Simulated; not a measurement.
# What CdNi3N (Pm-3m) distorts into, part 2 of 3

Wanted: the energy along a soft mode of CdNi3N (Pm-3m) and the structure at the end.

DFT PBEsol, scalar-relativistic, plane waves, PAW; PAW set soft_1.

So far, highest frequency on the path or at a solved wavevector (cm⁻¹): step 2 (the dispersion) 591. Also lowest frequency on the path (cm⁻¹): step 2 -58.1.

### 6. Relaxation from the frozen mode

Starting from the lowest point found, all atoms and the cell are let go, so that strain and other modes of the same symmetry can join in.

input.yaml reads:

```yaml
crystal:
  lattice:
    - [3.7969817204, 3.7969817204, 0.0]
    - [3.7969817204, 0.0, 3.7969817204]
    - [3.7969817204, 0.0, -3.7969817204]
  atoms:
    - { symbol: Cd, position: [-0.0060822023, 0.0030411011, 0.0091233034] }
    - { symbol: Cd, position: [0.0060822023, 0.4969588989, 0.4908766966] }
    - { symbol: Ni, position: [0.4928057508, 0.0, 0.5071942492] }
    - { symbol: Ni, position: [0.5071942492, 0.5, -0.0071942492] }
    - { symbol: Ni, position: [0.0, 0.0, 0.5071942492] }
    - { symbol: Ni, position: [0.0, 0.5, -0.0071942492] }
    - { symbol: Ni, position: [0.5071942492, -0.0071942492, 0.9928057508] }
    - { symbol: Ni, position: [0.4928057508, 0.5071942492, 0.5071942492] }
    - { symbol: "N", position: [0.5, 0.25, 0.75] }
    - { symbol: "N", position: [0.5, 0.75, 0.25] }
kpoints:
  mp_grid: { grid: [10, 10, 10] }
hamiltonian:
  xc: pbesol
  pseudopotentials: { kind: paw, paw: { folder: soft_1 }, xc_functional: pbe }
scf:
  occupations: { method: methfessel_paxton, width: 0.2 }
output:
  forces: true
  stress: true
  eigenvalues: true
relax:
  adjacent_minimum: "off"
  f_tol: 0.002
  max_steps: 120
  cell: { stress_tol: 0.03 }
```

The run is started by

```console
$ dft run input.yaml --threads 4 --pin off --max-ram 10240MiB --backend cpu --events-out ev --progress --plain --runs-dir out
```

Numbers of over 12 decimals in the logs are rounded to 6 here.

Output:

```text
[...]
Crystal: 10 atoms, lattice volume = 109.483 Å³
Basis set: ecut = 420 eV, 2109 PW (Γ), exchange–correlation on 72×72×72 points (8 copies of the dense FFT grid, shifted against one another)
Bands: 95, of which v1, the nominal top of the filled ones, is band 79 counted from 1 (78 counted from 0)
Symmetry: 12 space group operations
[...]
k-points: 116 of 1000
[...]
SCF iter   1: F=—  HF=-51958.782596 eV  |F-HF|=—  |Δ(HF+E_count)|=         —  Δρ=1.12e-1  dr2=1.05e1  ethr=3.10e-3  ⟨swp⟩=5.0  Hψ=33110  notcnv=0  defer=86
[...]
SCF iter  10: F=-51956.566308 eV  HF=-51956.566308 eV  |F-HF|=9.46e-9  |Δ(HF+E_count)|=   8.88e-8  S|Δr|=    0.00e0  Δρ=2.98e-6  dr2=1.03e-8  ethr=6.33e-11  ⟨swp⟩=10.0  Hψ=50028  notcnv=0
SCF 1 converged in 10 iterations: F = -51956.566308 eV  dr2 = 1.03e-8
[...]
relax step   1: F+E_penalty+E_count = -51956.56630834 eV  Δ(F+E_penalty+E_count) = +0.000e0 eV  max|allowed force component| = 3.208e-2 eV/Å  Δτ_max = 0.0000 Å  P = -0.011 GPa  Ω = 109.483 Å³  (10 SCF iters, dr2 threshold 1.00e-7 eV, accepted)
Crystal: 10 atoms, lattice volume = 109.477 Å³
[...]
iter 1 solved again at ethr=1.65e-8 eV; its pass at ethr=3.10e-3 eV (dr2=2.61e-5 eV) is discarded
[...]
SCF iter   5: F=-51956.566723 eV  HF=-51956.566723 eV  |F-HF|=4.29e-9  |Δ(HF+E_count)|=   2.21e-8  S|Δr|=    0.00e0  Δρ=2.30e-6  dr2=6.73e-9  ethr=4.07e-11  ⟨swp⟩=4.1  Hψ=34397  notcnv=0
SCF 2 converged in 5 iterations: F = -51956.566723 eV  dr2 = 6.73e-9
[...]
relax step   2: F+E_penalty+E_count = -51956.56672328 eV  Δ(F+E_penalty+E_count) = -4.149e-4 eV  max|allowed force component| = 8.980e-3 eV/Å  Δτ_max = 0.0054 Å  P = -0.008 GPa  Ω = 109.477 Å³  energy of the carried Pulay correction = +5.490e-6 eV  (5 SCF iters, dr2 threshold 6.43e-8 eV, accepted)
Crystal: 10 atoms, lattice volume = 109.469 Å³
[...]
SCF iter   6: F=-51956.566964 eV  HF=-51956.566964 eV  |F-HF|=1.04e-9  |Δ(HF+E_count)|=   4.83e-9  S|Δr|=    0.00e0  Δρ=1.71e-6  dr2=1.70e-9  ethr=3.19e-12  ⟨swp⟩=4.6  Hψ=40541  notcnv=0
the search or the solves at the SCF's close seem to have found levels that the self-consistency loop had missed (the run counts 1). By its estimate they hold under 1e-12 electrons; where the run keeps them, the occupations were computed again with them
SCF 3 converged in 6 iterations: F = -51956.566964 eV  dr2 = 1.70e-9
relax step   3: F+E_penalty+E_count = -51956.56696390 eV  Δ(F+E_penalty+E_count) = -2.406e-4 eV  max|allowed force component| = 1.367e-2 eV/Å  Δτ_max = 0.0049 Å  P = +0.004 GPa  Ω = 109.469 Å³  energy of the carried Pulay correction = +1.382e-5 eV  (6 SCF iters, dr2 threshold 5.04e-9 eV, accepted)
[...]
relax step   4: F+E_penalty+E_count = -51956.56731419 eV  Δ(F+E_penalty+E_count) = -3.503e-4 eV  max|allowed force component| = 1.322e-2 eV/Å  Δτ_max = 0.0079 Å  P = +0.023 GPa  Ω = 109.458 Å³  energy of the carried Pulay correction = +2.562e-5 eV  (7 SCF iters, dr2 threshold 1.17e-8 eV, accepted)
[...]
relax step   5: F+E_penalty+E_count = -51956.56747596 eV  Δ(F+E_penalty+E_count) = -1.618e-4 eV  max|allowed force component| = 8.146e-3 eV/Å  Δτ_max = 0.0048 Å  P = +0.015 GPa  Ω = 109.462 Å³  energy of the carried Pulay correction = +2.145e-5 eV  (7 SCF iters, dr2 threshold 1.09e-8 eV, accepted)
[...]
relax step   6: F+E_penalty+E_count = -51956.56749199 eV  Δ(F+E_penalty+E_count) = -1.603e-5 eV  max|allowed force component| = 1.387e-3 eV/Å  Δτ_max = 0.0015 Å  P = +0.002 GPa  Ω = 109.470 Å³  energy of the carried Pulay correction = +1.339e-5 eV  (5 SCF iters, dr2 threshold 4.15e-9 eV, accepted)
[...]
SCF iter   1: F=—  HF=-51956.567471 eV  |F-HF|=—  |Δ(HF+E_count)|=         —  Δρ=2.82e-6  dr2=2.13e-9  ethr=5.07e-8  ⟨swp⟩=3.1  Hψ=66092  notcnv=0
eigensolver tolerance schedule: the retry pair's looser diagonalisation over-reported the residual by 37542.63 of it (diagonalisation noise at 1.59 of the residual, at the tolerance the schedule requests for it); recorded, not acted on — ethr = c·dr2/N_el stays at c = 1.0e-1
SCF iter   2: F=—  HF=-51956.567464 eV  |F-HF|=—  |Δ(HF+E_count)|=   6.72e-6  S|Δr|=    0.00e0  Δρ=1.44e-6  dr2=7.02e-10  ethr=1.35e-12  ⟨swp⟩=3.9  Hψ=30314  notcnv=0
[...]
SCF iter   5: F=-51956.567464 eV  HF=-51956.567464 eV  |F-HF|=2.18e-11  |Δ(HF+E_count)|=  7.28e-12  S|Δr|=    0.00e0  Δρ=7.98e-8  dr2=6.45e-12  ethr=1.00e-12  ⟨swp⟩=4.8  Hψ=41372  notcnv=0
SCF 7 converged in 5 iterations: F = -51956.567464 eV  dr2 = 6.45e-12
relax step   7: F+E_penalty+E_count = -51956.56746402 eV  Δ(F+E_penalty+E_count) = +2.797e-5 eV  max|allowed force component| = 1.380e-3 eV/Å  Δτ_max = 0.0000 Å  P = +0.002 GPa  Ω = 109.470 Å³  stress off target by 3.94e-3 GPa  SCF on the basis re-selected at this cell (its energy is not comparable with the rows above)  (5 SCF iters)
basis re-selected at this cell: Δ(F+E_penalty+E_count) = +2.797e-5 eV, ΔP = -0.000 GPa vs the last step (what re-selecting the basis moved, of the pressure what is left beyond the Pulay correction that the steps carried, after the strain that the cell walked since its last selection, with what the two solves' SCF thresholds leave and, on support functions, any second-order correction that the steps lacked; it is no m [...]
SCF converged after 5 iterations
[...]
Free energy (F): -51956.567464 eV
[...]
Internal energy: -51956.593086 eV  (E = F + TS)
E sigma→0 (E₀):  -51956.573870 eV
Entropy (-TS):   0.025622 eV (2.562 meV/atom)
Fermi energy:    18.026664 eV
[...]
--- Forces (eV/Å), atoms counted from 1 ---
  atom   1  Cd    -0.00138020     0.00138020     0.00138020
  atom   2  Cd     0.00138020    -0.00138020    -0.00138020
  atom   3  Ni    -0.00000609    -0.00057639    -0.00057639
  atom   4  Ni     0.00000609     0.00057639     0.00057639
  atom   5  Ni     0.00057639     0.00000609    -0.00057639
  atom   6  Ni    -0.00057639    -0.00000609     0.00057639
  atom   7  Ni    -0.00057639     0.00057639    -0.00000609
  atom   8  Ni     0.00057639    -0.00057639     0.00000609
  atom   9  N     -0.00000000     0.00000000     0.00000000
  atom  10  N      0.00000000     0.00000000    -0.00000000
  max |Σ_I F_I| component: 5.96e-18 eV/Å
--- Stress (GPa, compression-positive) ---
        0.002209       0.001728       0.001728
        0.001728       0.002209      -0.001728
        0.001728      -0.001728       0.002209
  P = ⅓ Tr σ = 0.0022 GPa (0.022 kbar)
--- Band table (eV; the first three rows and the last of 116) ---
  k-point 0: bands = [... 75 lower, 17.3937, 17.3972, 17.3972, 17.4147, 17.6051, 19.0693, 19.0953, 19.0953, ... 12 higher]
  k-point 1: bands = [... 75 lower, 17.3819, 17.4179, 17.5654, 17.5654, 17.5811, 19.1441, 19.1441, 19.2785, ... 12 higher]
  k-point 2: bands = [... 75 lower, 17.4666, 17.4666, 17.5356, 17.8916, 17.8916, 19.3323, 19.3323, 19.5959, ... 12 higher]
  k-point 115: bands = [... 75 lower, 17.1163, 17.6879, 17.7330, 17.7927, 18.1439, 19.3622, 19.4952, 20.6549, ... 12 higher]
--- Relaxed structure (6 steps of the walk, 6 accepted, 1 SCFs on fresh bases) ---
  F+E_penalty+E_count = -51956.56746402 eV   max|allowed force component| = 1.380e-3 eV/Å   (the final SCF, on the basis selected at the relaxed cell)
  cell:  # Å, volume = 109.4696 Å³
    - [3.795480, 3.795480, -2.168404344971009e-19]
    - [3.795480, 0.0, 3.795480]
    - [3.798181, -0.00270123, -3.798181]
  atoms:
    - { symbol: Cd, position: [-0.0093429, 0.00467145, 0.014014] }
    - { symbol: Cd, position: [0.0093429, 0.495329, 0.485986] }
    - { symbol: Ni, position: [0.490512, 2.2804581361057785e-6, 0.509490] }
    - { symbol: Ni, position: [0.509488, 0.499998, -0.00949029] }
    - { symbol: Ni, position: [-4.560916271882231e-6, 2.2804581359947562e-6, 0.509490] }
    - { symbol: Ni, position: [4.560916271882285e-6, 0.499998, -0.00949029] }
    - { symbol: Ni, position: [0.509488, -0.00948573, 0.990510] }
    - { symbol: Ni, position: [0.490512, 0.509486, 0.509490] }
    - { symbol: N, position: [0.5, 0.250000, 0.750000] }
    - { symbol: N, position: [0.5, 0.750000, 0.250000] }
```

Wall time 2.2 min (4 threads of Arm Neoverse V2, shared host); peak memory 1.2 GiB.

The steps of the relaxation:

| step | energy less that of the first step (eV) | largest force component (eV/Å) | pressure (GPa) | volume (Å³) |
| --- | --- | --- | --- | --- |
| 1 | 0.0000 | 0.0321 | -0.01 | 109.48 |
| 2 | -0.0004 | 0.0090 | -0.01 | 109.48 |
| 3 | -0.0007 | 0.0137 | 0.00 | 109.47 |
| 4 | -0.0010 | 0.0132 | 0.02 | 109.46 |
| 5 | -0.0012 | 0.0081 | 0.02 | 109.46 |
| 6 | -0.0012 | 0.0014 | 0.00 | 109.47 |
| 7* | -0.0012 | 0.0014 | 0.00 | 109.47 |

Relaxation steps marked * repeat the geometry before them on a plane-wave basis chosen anew for their cell, so energy and pressure can jump there.

The run keeps the 12 symmetry operations that it works with, so distortions that break them were not tested.

| conventional cell, symmetrised | before | after | change |
| --- | --- | --- | --- |
| a (Å) | 5.370 | 5.368 | -0.0 % |
| b (Å) | 5.370 | 5.368 | -0.0 % |
| c (Å) | 13.153 | 13.162 | +0.1 % |
| volume (Å³/atom) | 10.95 | 10.95 | -0.0 % |

The atoms that moved most (Å, as changes of fractional coordinates times the final cell):

| atom | dx | dy | dz | length |
| --- | --- | --- | --- | --- |
| Cd2 | -0.012 | 0.012 | 0.012 | 0.021 |
| Cd1 | 0.012 | -0.012 | -0.012 | 0.021 |
| Ni4 | 0.000 | 0.009 | 0.009 | 0.012 |
| Ni6 | -0.009 | 0.000 | 0.009 | 0.012 |
| Ni8 | 0.009 | -0.009 | 0.000 | 0.012 |
| Ni7 | -0.009 | 0.009 | 0.000 | 0.012 |
| Ni3 | 0.000 | -0.009 | -0.009 | 0.012 |
| Ni5 | 0.009 | 0.000 | -0.009 | 0.012 |

This step gave:

| Item | Value |
| --- | --- |
| pressure | 0.002209 GPa |

The distorted start has space group R-3m; the relaxation ends in R-3m.

### 7. The new phase in its own primitive cell

The relaxed structure is symmetrised, reduced to its primitive cell and relaxed tightly, as its phonons need.

input.yaml reads:

```yaml
crystal:
  lattice:
    - [2.6838094574, 1.5494981127, 4.3873211612]
    - [-2.6838094574, 1.5494981127, 4.3873211612]
    - [0.0, -3.0989962253, 4.3873211612]
  atoms:
    - { symbol: Cd, position: [0.7453285492, 0.7453285492, 0.7453285492] }
    - { symbol: Cd, position: [0.2546714508, 0.2546714508, 0.2546714508] }
    - { symbol: Ni, position: [0.2405142736, 0.7499977195, 0.7499977195] }
    - { symbol: Ni, position: [0.7594857264, 0.2500022805, 0.2500022805] }
    - { symbol: Ni, position: [0.7499977195, 0.7499977195, 0.2405142736] }
    - { symbol: Ni, position: [0.2500022805, 0.2500022805, 0.7594857264] }
    - { symbol: Ni, position: [0.2500022805, 0.7594857264, 0.2500022805] }
    - { symbol: Ni, position: [0.7499977195, 0.2405142736, 0.7499977195] }
    - { symbol: "N", position: [0.5, 0.5, 0.5] }
    - { symbol: "N", position: [0.0, 0.0, 0.0] }
kpoints:
  mp_grid: { grid: [9, 9, 9] }
hamiltonian:
  xc: pbesol
  pseudopotentials: { kind: paw, paw: { folder: soft_1 }, xc_functional: pbe }
scf:
  occupations: { method: methfessel_paxton, width: 0.2 }
output:
  forces: true
  stress: true
  eigenvalues: true
relax:
  adjacent_minimum: "off"
  f_tol: 0.001
  max_steps: 60
  cell: { stress_tol: 0.01 }
```

Output:

```text
[...]
Crystal: 10 atoms, lattice volume = 109.470 Å³
Basis set: ecut = 420 eV, 2109 PW (Γ), exchange–correlation on 72×72×72 points (8 copies of the dense FFT grid, shifted against one another)
Bands: 95, of which v1, the nominal top of the filled ones, is band 79 counted from 1 (78 counted from 0)
Symmetry: 12 space group operations
[...]
k-points: 85 of 729
[...]
- { symbol: Ni, position: [0.240509, 0.749998, 0.749998] }
    - { symbol: Ni, position: [0.759491, 0.250002, 0.250002] }
    - { symbol: Ni, position: [0.749998, 0.749998, 0.240509] }
    - { symbol: Ni, position: [0.250002, 0.250002, 0.759491] }
    - { symbol: Ni, position: [0.250002, 0.759491, 0.250002] }
    - { symbol: Ni, position: [0.749998, 0.240509, 0.749998] }
    - { symbol: N, position: [0.5, 0.5, 0.5] }
    - { symbol: N, position: [0, 0, 0] }
[key lines of the parts left out:]
SCF converged after 5 iterations
Free energy (F): -51956.566610 eV
Fermi energy:    18.025378 eV
P = ⅓ Tr σ = 0.0021 GPa (0.021 kbar)
```

The job ended after 44 s (4 threads; peak memory 1 GiB).

Little changed from the start: no atom moved by 0.005 Å and no cell edge by 0.1 %.

Numbers from this step:

```yaml
pressure: 0.002082 GPa
```

The largest force component left is 0.47 meV/Å and the pressure is 0.002 GPa, within the tolerances set. The cell now holds 10.95 Å³/atom.

(Continued in part 3 of 3.)

[Logs are printed without paths, hosts, clocks, repeated set-up lines and the standing remarks that a program may print on its own settings, such as how far it seeks lower states.]

[Hosts, paths, dates, database ids (printed as entryN), source tags and the programs' standing remarks are cut or masked in the printed files.]
